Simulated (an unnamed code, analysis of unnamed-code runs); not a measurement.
# A hop of S in Al2HgS4 (Fd-3m), charge 0, part 2 of 3

Wanted: path and barrier of a jump of S in Al2HgS4 (Fd-3m) at charge 0. The case: S_i by the interstitialcy path, in a cell of 56 host atoms with 1 S put in.

unnamed code; plane-wave PAW DFT, PBEsol; nudged elastic band between two relaxed defect structures.

So far. Step 2 (Relaxation of the start point, charge 0): Among the atoms that came to bonding distance: S47–S57 2.01 Å (from 2.30).

**3. Relaxation of the end point, charge 0**

Level of this step: plane-wave PAW DFT, PBEsol; relaxation of all atoms of a defect supercell (unnamed code).

The end point is relaxed in the same cell and settings, so that the two energies compare. Atoms more than 3.2 Å from the middle of the hop start where the first relaxation left them, the nearer ones on or close to their ideal places, with small random displacements.

Contents of q0.end/input.yaml:

```yaml
crystal:
  lattice:
    - [10.26848269, 0.0, 0.0]
    - [0.0, 10.26848269, 0.0]
    - [0.0, 0.0, 10.26848269]
  atoms:
    - { symbol: Al, position: [0.12999875, 0.37658562, 0.36840125] }
    - { symbol: Al, position: [0.12524307, 0.87576259, 0.87055875] }
[... 5 atom lines left out ...]
    - { symbol: Al, position: [0.875, 0.625, 0.375] }
[... 2 atom lines left out ...]
    - { symbol: Al, position: [0.875, 0.375, 0.625] }
[... 8 atom lines left out ...]
    - { symbol: Hg, position: [0.75, 0.75, 0.75] }
[... 3 atom lines left out ...]
    - { symbol: Hg, position: [0.47031184, 0.54023559, 0.45145808] }
[... 3 atom lines left out ...]
    - { symbol: S, position: [1.0, 0.7652, 0.5] }
[... 3 atom lines left out ...]
    - { symbol: S, position: [0.61376655, 0.88352727, 0.60739907] }
[... 3 atom lines left out ...]
    - { symbol: S, position: [0.60994764, 0.60488555, 0.88628434] }
[... 2 atom lines left out ...]
    - { symbol: S, position: [0.90427749, 0.39711987, 0.38091208] }
[... 7 atom lines left out ...]
    - { symbol: S, position: [0.63972274, 0.36027726, 0.63972274] }
[... 4 atom lines left out ...]
    - { symbol: S, position: [0.63972274, 0.63972274, 0.36027726] }
[... 2 atom lines left out ...]
    - { symbol: S, position: [0.85201201, 0.36132908, 0.8512072] }
[... 1 atom line left out ...]
    - { symbol: S, position: [0.890159, 0.609841, 0.609841] }
basis:
  ecutwfc: 420
  xc_grid: 2
hamiltonian:
  xc: pbesol
kpoints:
  mp_grid: { grid: [1, 1, 1], shift: [0.25, 0.25, 0.25] }
scf:
  occupations: { method: fixed }
  max_iter: 120
output:
  forces: true
relax:
  f_tol: 0.02
  max_steps: 70
  random_displacement: { amplitude: 0.01, seed: 5464 }
```

Command:

```console
> dft run input.yaml --threads 32 --pin off --max-ram 84787MiB --backend cuda --events-out ev --progress --plain --runs-dir out --max-vram 78GiB
```

Numbers of over 12 decimals in the logs are rounded to 6 here.

The program printed:

```text
[...]
Crystal: 57 atoms, lattice volume = 1082.727 Å³
Basis set: ecut = 420 eV, 21247 PW (Γ), exchange–correlation on 144×144×144 points (8 copies of the dense FFT grid, shifted against one another)
Bands: 260, of which v1, the nominal top of the filled ones, is band 203 counted from 1 (202 counted from 0)
Symmetry: 1 space group operations
k-points: 1
[...]
SCF iter   1: F=—  HF=-146978.638475 eV  |F-HF|=—  |Δ(HF+E_count)|=         —  Δρ=7.99e-3  dr2=9.13e-1  ethr=1.77e-3  ⟨swp⟩=6.0  Hψ=967  notcnv=0  defer=55
[...]
SCF iter   2: F=—  HF=-146978.485264 eV  |F-HF|=—  |Δ(HF+E_count)|=   1.53e-1  Δρ=9.30e-3  dr2=9.73e-1  ethr=2.25e-4  ⟨swp⟩=3.0  Hψ=445  notcnv=0  defer=55
[...]
SCF iter  16: F=-146978.413853 eV  HF=-146978.413858 eV  |F-HF|=4.91e-6  |Δ(HF+E_count)|=   1.83e-6  Δρ=2.57e-5  dr2=7.16e-6  ethr=2.46e-9  ⟨swp⟩=3.0  Hψ=675  notcnv=0
SCF 1 converged in 16 iterations: F = -146978.413853 eV  dr2 = 7.16e-6
[...]
- { symbol: Al, position: [0.626213, 0.625991, 0.123923] }
    - { symbol: Hg, position: [0.260138, 0.250748, 0.757149] }
    - { symbol: Hg, position: [0.247292, 0.749344, 0.252325] }
    - { symbol: Hg, position: [0.751013, 0.254411, 0.247946] }
    - { symbol: Hg, position: [0.751123, 0.751859, 0.744329] }
    - { symbol: Hg, position: [0.043412, 0.025372, 0.534863] }
    - { symbol: Hg, position: [-0.004181, 0.502805, 0.001626] }
    - { symbol: Hg, position: [0.495540, 0.008173, -0.007037] }
    - { symbol: Hg, position: [0.506022, 0.502071, 0.492765] }
    - { symbol: S, position: [0.386102, 0.106379, 0.609460] }
    - { symbol: S, position: [0.390181, 0.609903, 0.111951] }
    - { symbol: S, position: [0.886134, 0.116982, 0.098060] }
    - { symbol: S, position: [0.905358, 0.810676, 0.463443] }
    - { symbol: S, position: [0.115364, 0.378325, 0.610480] }
    - { symbol: S, position: [0.108092, 0.889625, 0.110640] }
    - { symbol: S, position: [0.611629, 0.390930, 0.108079] }
    - { symbol: S, position: [0.613142, 0.890158, 0.601507] }
[...]
- { symbol: S, position: [0.367179, 0.854688, 0.862537] }
    - { symbol: S, position: [0.863189, 0.357261, 0.862105] }
    - { symbol: S, position: [0.837948, 0.941942, 0.330856] }
    - { symbol: S, position: [0.896601, 0.593532, 0.626092] }
```

Run time: 6.5 s. Hardware: 1 × NVIDIA GB200 with 32 threads of Arm Neoverse V2, shared host; peak memory 1.3 GiB; 28 s of CPU time.

Relaxation path:

```
step  energy less that of the first step (eV)  largest force component (eV/Å)
   1                                   0.0000                          3.2061
   3                                  -4.2922                          2.6721
   5                                  -6.1519                          1.3861
   7                                  -7.0745                          0.3835
   9                                  -7.3030                          0.1008
  11                                  -7.3139                          0.0243
  12                                  -7.3145                          0.0189
```

The atoms that moved most (Å, from the sites as typed, ahead of the random displacement):

| atom | dx | dy | dz | length |
| --- | --- | --- | --- | --- |
| S28 | -0.972 | 0.466 | -0.376 | 1.142 |
| S56 | -0.288 | 0.784 | -0.233 | 0.867 |
| Hg24 | 0.366 | -0.392 | 0.423 | 0.683 |
| Hg21 | 0.505 | 0.202 | 0.336 | 0.640 |
| S57 | 0.066 | -0.168 | 0.166 | 0.245 |
| S39 | -0.105 | -0.166 | 0.117 | 0.229 |
| Al14 | -0.034 | -0.207 | 0.073 | 0.222 |
| S46 | 0.128 | -0.140 | 0.114 | 0.221 |

Neighbours of S57 at the end:

```csv
atom,distance (Å)
Al11,2.333
Al14,2.416
Hg20,2.520
Al8,2.535
S28,2.787
S29,3.155
S39,3.244
S34,3.310
```

Among the bonds that opened: S34–S28 2.33 to 3.17 Å; S28–S46 2.27 to 3.21 Å.

Among the atoms that came to bonding distance: S28–S56 2.04 Å (from 2.29).

This step gave:

```yaml
free_energy: -146985.7284 eV
r_m_s_move_of_the_farther_half_of_the_atoms: 0.07886 Å
largest_move_from_the_ideal_geometry_of_this_structure_a_common_shift_of_the_far_atoms_taken_out: 1.122 Å
```

The relaxation gained 7.315 eV and ended with a largest force component of 0.019 eV/Å. The end lies 0.202 eV above the start.

**4. Nudged elastic band, charge 0**

5 movable images are laid between the ends on a pair-potential path, which keeps atoms from colliding in the first guess. Each image feels the true force across the path and a spring force along it. The highest image is set to climb to the top of the path.

This step: plane-wave PAW DFT, PBEsol; nudged elastic band between two relaxed defect structures.

Contents of q0.neb/input.yaml:

```yaml
crystal:
  lattice:
    - [10.26848269, 0.0, 0.0]
    - [0.0, 10.26848269, 0.0]
    - [0.0, 0.0, 10.26848269]
  atoms:
    - { symbol: Al, position: [0.12967953, 0.37733777, 0.37163801] }
    - { symbol: Al, position: [0.12492385, 0.87651474, 0.8737955] }
    - { symbol: Al, position: [0.61742556, 0.36584306, 0.88989146] }
    - { symbol: Al, position: [0.63101671, 0.88279253, 0.37201371] }
    - { symbol: Al, position: [0.37411365, 0.11878508, 0.37939854] }
    - { symbol: Al, position: [0.37483013, 0.62332006, 0.88407573] }
    - { symbol: Al, position: [0.87319779, 0.12795516, 0.87596606] }
    - { symbol: Al, position: [0.89000024, 0.63247082, 0.37108978] }
    - { symbol: Al, position: [0.37283665, 0.37586369, 0.1314892] }
    - { symbol: Al, position: [0.37555443, 0.87286503, 0.6272505] }
    - { symbol: Al, position: [0.89205822, 0.38612185, 0.62144807] }
    - { symbol: Al, position: [0.87642786, 0.88121749, 0.12168286] }
    - { symbol: Al, position: [0.12413695, 0.12936266, 0.12678744] }
    - { symbol: Al, position: [0.134075, 0.632934, 0.62415524] }
    - { symbol: Al, position: [0.62029812, 0.11459801, 0.63385698] }
    - { symbol: Al, position: [0.63065993, 0.63065024, 0.12111526] }
    - { symbol: Hg, position: [0.25226621, 0.25009899, 0.75543683] }
    - { symbol: Hg, position: [0.25328812, 0.76161177, 0.24547153] }
    - { symbol: Hg, position: [0.75550077, 0.25468065, 0.26147139] }
    - { symbol: Hg, position: [0.75446875, 0.74439425, 0.75361947] }
    - { symbol: Hg, position: [-0.0061923, 0.00635137, 0.5052276] }
    - { symbol: Hg, position: [-0.00507731, 0.496674, -0.0073121] }
    - { symbol: Hg, position: [0.49084714, -0.00419416, 0.00406831] }
    - { symbol: Hg, position: [0.46999262, 0.54098773, 0.45469484] }
    - { symbol: S, position: [0.38247775, 0.10015757, 0.61434643] }
    - { symbol: S, position: [0.3934808, 0.61309316, 0.11596659] }
    - { symbol: S, position: [0.88939974, 0.11582, 0.11146517] }
    - { symbol: S, position: [0.90835487, 0.62702753, 0.60539424] }
    - { symbol: S, position: [0.12077453, 0.39336836, 0.6102236] }
    - { symbol: S, position: [0.1107976, 0.89393598, 0.10827682] }
    - { symbol: S, position: [0.61110913, 0.39104809, 0.11936813] }
    - { symbol: S, position: [0.61344733, 0.88427942, 0.61063582] }
    - { symbol: S, position: [0.107845, 0.11230932, 0.89047537] }
    - { symbol: S, position: [0.12253976, 0.61465042, 0.38728024] }
    - { symbol: S, position: [0.60976261, 0.11464363, 0.39522398] }
    - { symbol: S, position: [0.60962843, 0.6056377, 0.8895211] }
    - { symbol: S, position: [0.38106262, 0.38915024, 0.90503207] }
    - { symbol: S, position: [0.39539292, 0.88858461, 0.39142509] }
    - { symbol: S, position: [0.90395827, 0.39787201, 0.38414884] }
    - { symbol: S, position: [0.89143137, 0.89284391, 0.88803605] }
    - { symbol: S, position: [0.35952178, 0.13981923, 0.14506399] }
    - { symbol: S, position: [0.36452245, 0.64145505, 0.64321536] }
    - { symbol: S, position: [0.85307596, 0.15184033, 0.63924936] }
    - { symbol: S, position: [0.86706707, 0.64515047, 0.13670468] }
    - { symbol: S, position: [0.13896131, 0.36446452, 0.13866032] }
    - { symbol: S, position: [0.14116794, 0.86716614, 0.64026325] }
    - { symbol: S, position: [0.56129502, 0.33407125, 0.67051075] }
    - { symbol: S, position: [0.64288894, 0.86653398, 0.1370308] }
    - { symbol: S, position: [0.14054554, 0.14093004, 0.36312638] }
    - { symbol: S, position: [0.14154607, 0.64078427, 0.86145774] }
    - { symbol: S, position: [0.63975417, 0.13054555, 0.87133506] }
    - { symbol: S, position: [0.64880182, 0.65365738, 0.35104541] }
    - { symbol: S, position: [0.35986906, 0.35645121, 0.36220429] }
    - { symbol: S, position: [0.35914141, 0.85698316, 0.86164325] }
    - { symbol: S, position: [0.8516928, 0.36208123, 0.85444396] }
    - { symbol: S, position: [0.86562291, 0.86631886, 0.35666803] }
    - { symbol: S, position: [0.68465564, 0.46014217, 0.58555366] }
basis:
  ecutwfc: 420
  xc_grid: 2
hamiltonian:
  xc: pbesol
kpoints:
  mp_grid: { grid: [1, 1, 1], shift: [0.25, 0.25, 0.25] }
scf:
  occupations: { method: fixed }
  max_iter: 120
output:
  forces: true
neb:
  images: 5
  f_tol: 0.04
  climbing: true
  initial_path: idpp
  max_iterations: 45
  order_check: true
  final_atoms:
    - { symbol: Al, position: [0.13176543, 0.37205361, 0.3803064] }
    - { symbol: Al, position: [0.13301136, 0.86966913, 0.88485568] }
[... 5 atom lines left out ...]
    - { symbol: Al, position: [0.87989692, 0.60852285, 0.38660348] }
[... 2 atom lines left out ...]
    - { symbol: Al, position: [0.87943047, 0.36710124, 0.63594018] }
[... 8 atom lines left out ...]
    - { symbol: Hg, position: [0.75130066, 0.75190631, 0.75070094] }
[... 3 atom lines left out ...]
    - { symbol: Hg, position: [0.50619918, 0.50211889, 0.49913743] }
[... 3 atom lines left out ...]
    - { symbol: S, position: [0.90553574, 0.81072335, 0.46981484] }
[... 3 atom lines left out ...]
    - { symbol: S, position: [0.61331964, 0.89020618, 0.60787875] }
[... 3 atom lines left out ...]
    - { symbol: S, position: [0.61565829, 0.60876982, 0.89402244] }
[... 2 atom lines left out ...]
    - { symbol: S, position: [0.89428741, 0.38103023, 0.39880639] }
[... 7 atom lines left out ...]
    - { symbol: S, position: [0.64233477, 0.35959196, 0.64341021] }
[... 4 atom lines left out ...]
    - { symbol: S, position: [0.64594401, 0.64775838, 0.36522885] }
[... 2 atom lines left out ...]
    - { symbol: S, position: [0.86336683, 0.35730835, 0.86847688] }
[... 1 atom line left out ...]
    - { symbol: S, position: [0.89677861, 0.59358009, 0.63246433] }
```

The program printed:

```text
[...]
Warning: neb: disabling space-group detection — the band's intermediate images generally break the endpoint symmetry, so the full k-mesh is solved, and no spatial operation symmetrises the density, except that a semilocal band can use its path's symmetry [...]
[...]
parallel-image band execution: 3 concurrent image workers
NEB image 0
[...]
Crystal: 57 atoms, lattice volume = 1082.727 Å³
Basis set: ecut = 420 eV, 21247 PW (Γ), exchange–correlation on 144×144×144 points (8 copies of the dense FFT grid, shifted against one another)
Bands: 260, of which v1, the nominal top of the filled ones, is band 203 counted from 1 (202 counted from 0)
Symmetry: 1 space group operations
k-points: 1
[...]
SCF iter   1: F=—  HF=-146986.040944 eV  |F-HF|=—  |Δ(HF+E_count)|=         —  Δρ=4.93e-3  dr2=3.87e-1  ethr=1.77e-3  ⟨swp⟩=5.0  Hψ=808  notcnv=0  defer=55
[...]
SCF iter   2: F=—  HF=-146985.940749 eV  |F-HF|=—  |Δ(HF+E_count)|=   1.00e-1  Δρ=2.23e-3  dr2=7.60e-2  ethr=9.53e-5  ⟨swp⟩=2.0  Hψ=438  notcnv=0  defer=55
[...]
SCF iter   8: F=-146985.930220 eV  HF=-146985.930220 eV  |F-HF|=4.28e-9  |Δ(HF+E_count)|=   1.54e-7  Δρ=1.11e-6  dr2=2.07e-8  ethr=2.46e-11  ⟨swp⟩=4.0  Hψ=765  notcnv=0
SCF 1 converged in 8 iterations: F = -146985.930220 eV  dr2 = 2.07e-8
[...]
NSCF: frozen V_eff on 1 k-points
NEB image 6
[...]
SCF 2 converged in 8 iterations: F = -146985.728367 eV  dr2 = 1.70e-8
[...]
NEB end point (image 0): max|allowed force component| = 8.948e-3 eV/Å (the criterion of neb.relax_end_points is 1.000e-2)
NEB end point (image 6): max|allowed force component| = 1.891e-2 eV/Å (the criterion of neb.relax_end_points is 1.000e-2)
NEB image 1
[...]
SCF 3 converged in 8 iterations: F = -146985.442310 eV  dr2 = 3.23e-8
NEB image 2
[...]
SCF 4 converged in 8 iterations: F = -146984.461822 eV  dr2 = 6.12e-8
NEB image 3
[...]
SCF 5 converged in 9 iterations: F = -146983.433213 eV  dr2 = 1.04e-8
[...]
SCF 11 converged in 8 iterations: F = -146984.343650 eV  dr2 = 4.88e-8
[...]
SCF 17 converged in 8 iterations: F = -146985.408544 eV  dr2 = 1.06e-8
[...]
SCF 23 converged in 7 iterations: F = -146985.717916 eV  dr2 = 8.39e-9
[...]
SCF 29 converged in 7 iterations: F = -146985.748254 eV  dr2 = 1.66e-8
[...]
SCF 35 converged in 7 iterations: F = -146985.844630 eV  dr2 = 6.92e-8
[...]
SCF 41 converged in 8 iterations: F = -146985.564206 eV  dr2 = 1.78e-8
[...]
SCF 47 converged in 7 iterations: F = -146985.621142 eV  dr2 = 8.73e-9
[...]
SCF 53 converged in 6 iterations: F = -146985.677548 eV  dr2 = 5.08e-8
[...]
SCF 59 converged in 7 iterations: F = -146985.908198 eV  dr2 = 3.33e-8
[...]
SCF 65 converged in 6 iterations: F = -146985.845659 eV  dr2 = 8.23e-8
[...]
SCF 71 converged in 5 iterations: F = -146985.902445 eV  dr2 = 4.51e-8
[...]
SCF 77 converged in 4 iterations: F = -146985.628732 eV  dr2 = 5.47e-8
[...]
SCF 83 converged in 4 iterations: F = -146985.628729 eV  dr2 = 7.38e-10
[...]
SCF 89 converged in 8 iterations: F = -146985.588297 eV  dr2 = 1.33e-9
[...]
SCF 95 converged in 8 iterations: F = -146985.594384 eV  dr2 = 1.43e-9
[...]
SCF 101 converged in 8 iterations: F = -146985.862728 eV  dr2 = 8.68e-9
[...]
SCF 107 converged in 8 iterations: F = -146985.630930 eV  dr2 = 1.02e-8
[...]
SCF 113 converged in 7 iterations: F = -146985.815050 eV  dr2 = 5.46e-8
[...]
SCF 119 converged in 8 iterations: F = -146985.601171 eV  dr2 = 1.89e-8
[...]
SCF 125 converged in 8 iterations: F = -146985.863540 eV  dr2 = 4.00e-8
[...]
SCF 131 converged in 8 iterations: F = -146985.654841 eV  dr2 = 2.56e-8
[...]
- [0.0, 10.26848269, 0.0]
    - [0.0, 0.0, 10.26848269]
  atoms:
    - { symbol: Al, position: [0.133438, 0.372847, 0.380738] }
    - { symbol: Al, position: [0.132590, 0.873784, 0.880769] }
    - { symbol: Al, position: [0.627238, 0.371959, 0.878790] }
    - { symbol: Al, position: [0.623036, 0.880550, 0.369223] }
    - { symbol: Al, position: [0.374812, 0.127216, 0.377945] }
    - { symbol: Al, position: [0.378419, 0.623993, 0.880649] }
    - { symbol: Al, position: [0.876307, 0.124368, 0.878765] }
    - { symbol: Al, position: [0.875501, 0.603266, 0.358218] }
    - { symbol: Al, position: [0.376427, 0.376327, 0.129833] }
    - { symbol: Al, position: [0.377885, 0.874045, 0.628697] }
    - { symbol: Al, position: [0.878293, 0.371075, 0.636088] }
    - { symbol: Al, position: [0.875212, 0.880722, 0.123973] }
    - { symbol: Al, position: [0.125507, 0.125511, 0.124402] }
    - { symbol: Al, position: [0.129219, 0.616878, 0.633381] }
    - { symbol: Al, position: [0.620754, 0.126014, 0.626421] }
    - { symbol: Al, position: [0.620197, 0.627257, 0.125697] }
    - { symbol: Hg, position: [0.257552, 0.251021, 0.759604] }
    - { symbol: Hg, position: [0.248230, 0.748859, 0.260458] }
    - { symbol: Hg, position: [0.749151, 0.252811, 0.254998] }
    - { symbol: Hg, position: [0.739044, 0.763783, 0.765625] }
    - { symbol: Hg, position: [0.021369, 0.014869, 0.520826] }
    - { symbol: Hg, position: [0.004593, 0.498023, 0.000411] }
    - { symbol: Hg, position: [0.495687, 0.004197, 0.000431] }
    - { symbol: Hg, position: [0.505331, 0.502428, 0.500081] }
    - { symbol: S, position: [0.387146, 0.109580, 0.613777] }
    - { symbol: S, position: [0.387057, 0.610746, 0.114790] }
    - { symbol: S, position: [0.888638, 0.115799, 0.110455] }
    - { symbol: S, position: [0.879078, 0.763787, 0.502171] }
    - { symbol: S, position: [0.114220, 0.381133, 0.615287] }
    - { symbol: S, position: [0.111519, 0.889937, 0.115158] }
    - { symbol: S, position: [0.611531, 0.390427, 0.112996] }
    - { symbol: S, position: [0.608464, 0.890577, 0.609248] }
    - { symbol: S, position: [0.112927, 0.108187, 0.891176] }
    - { symbol: S, position: [0.113632, 0.599939, 0.395410] }
    - { symbol: S, position: [0.603894, 0.115843, 0.390668] }
    - { symbol: S, position: [0.610383, 0.607539, 0.892834] }
    - { symbol: S, position: [0.393698, 0.389913, 0.896056] }
    - { symbol: S, position: [0.389891, 0.891476, 0.392290] }
    - { symbol: S, position: [0.892323, 0.383733, 0.399518] }
    - { symbol: S, position: [0.895902, 0.891248, 0.892514] }
    - { symbol: S, position: [0.360791, 0.141661, 0.142342] }
    - { symbol: S, position: [0.364492, 0.637356, 0.643975] }
    - { symbol: S, position: [0.858962, 0.138613, 0.644862] }
    - { symbol: S, position: [0.862839, 0.644900, 0.138005] }
    - { symbol: S, position: [0.141511, 0.360324, 0.144236] }
    - { symbol: S, position: [0.147551, 0.857448, 0.646360] }
    - { symbol: S, position: [0.641905, 0.361477, 0.644100] }
    - { symbol: S, position: [0.638441, 0.861743, 0.134098] }
    - { symbol: S, position: [0.142708, 0.140996, 0.360393] }
    - { symbol: S, position: [0.148754, 0.639368, 0.869628] }
    - { symbol: S, position: [0.640164, 0.138680, 0.861767] }
    - { symbol: S, position: [0.638587, 0.642947, 0.354404] }
    - { symbol: S, position: [0.365350, 0.360348, 0.363623] }
    - { symbol: S, position: [0.365244, 0.857629, 0.863686] }
    - { symbol: S, position: [0.862139, 0.355633, 0.869754] }
    - { symbol: S, position: [0.849816, 0.917775, 0.349427] }
    - { symbol: S, position: [0.902148, 0.596404, 0.662838] }
```

Elapsed: 39 s, on 1 × NVIDIA GB200 with 32 threads; peak memory 1.9 GiB; 2.6 min of CPU time.

The path, image by image:

| image | path (Å) | energy (eV) | S57: x, y, z (Å) |
| --- | --- | --- | --- |
| 0 | 0.000 | 0.0000 | 7.030, 4.725, 6.013 |
| 1 | 1.204 | 0.2691 | 7.580, 5.163, 6.411 |
| 2 | 2.407 | 0.0099 | 8.038, 5.777, 6.702 |
| 3 | 3.611 | 0.0950 | 8.854, 5.765, 7.430 |
| 4 | 4.815 | 0.0267 | 9.407, 6.003, 7.071 |
| 5 | 6.019 | 0.3015 | 9.264, 6.124, 6.806 |
| 6 | 7.032 | 0.2019 | 9.209, 6.095, 6.494 |

Numbers from this step:

| Quantity | Value |
| --- | --- |
| free energy | -146985.6287 eV |
| barrier forward | 0.3015 eV |
| barrier backward | 0.09964 eV |
| end less start | 0.2019 eV |
| hop length | 2.618 Å |

Track of the atom that was set to move:

| image | x (Å) | y (Å) | z (Å) | nearest neighbour | distance (Å) |
| --- | --- | --- | --- | --- | --- |
| 0 | 7.03 | 4.725 | 6.013 | S | 2.01 |
| 1 | 7.58 | 5.163 | 6.411 | Al | 2.221 |
| 2 | 8.038 | 5.777 | 6.702 | S | 2.024 |
| 3 | 8.854 | 5.765 | 7.43 | S | 2.061 |
| 4 | 9.407 | 6.003 | 7.071 | S | 2.032 |
| 5 | 9.264 | 6.124 | 6.806 | Al | 2.343 |
| 6 | 9.209 | 6.095 | 6.494 | Al | 2.333 |

The band met its tolerance of 0.04 eV/Å after 16 iterations, with image 5 on top (the start counts as 0). S57, which moves farthest between the ends, has 1 S at 2.01 Å and 1 Al at 2.29 Å nearest at the start and 2 Al at 2.34 Å, 1 S at 2.39 Å and 1 Hg at 2.62 Å at the top. The path has 3 maxima, and only the highest was climbed; it lies 0.27 eV above the dip at image 4. In at least one step between neighbouring images a covalent bond changes partner or an atom goes far. The images sample such a step coarsely, so the top may lie higher.

(Part 2 of 3 ends here.)

[Logs are printed without paths, hosts, clocks, repeated set-up lines and the standing remarks that a program may print on its own settings, such as how far it seeks lower states.]

[Hosts, paths, dates, database ids (printed as entryN), source tags and the programs' standing remarks are cut or masked in the printed files.]
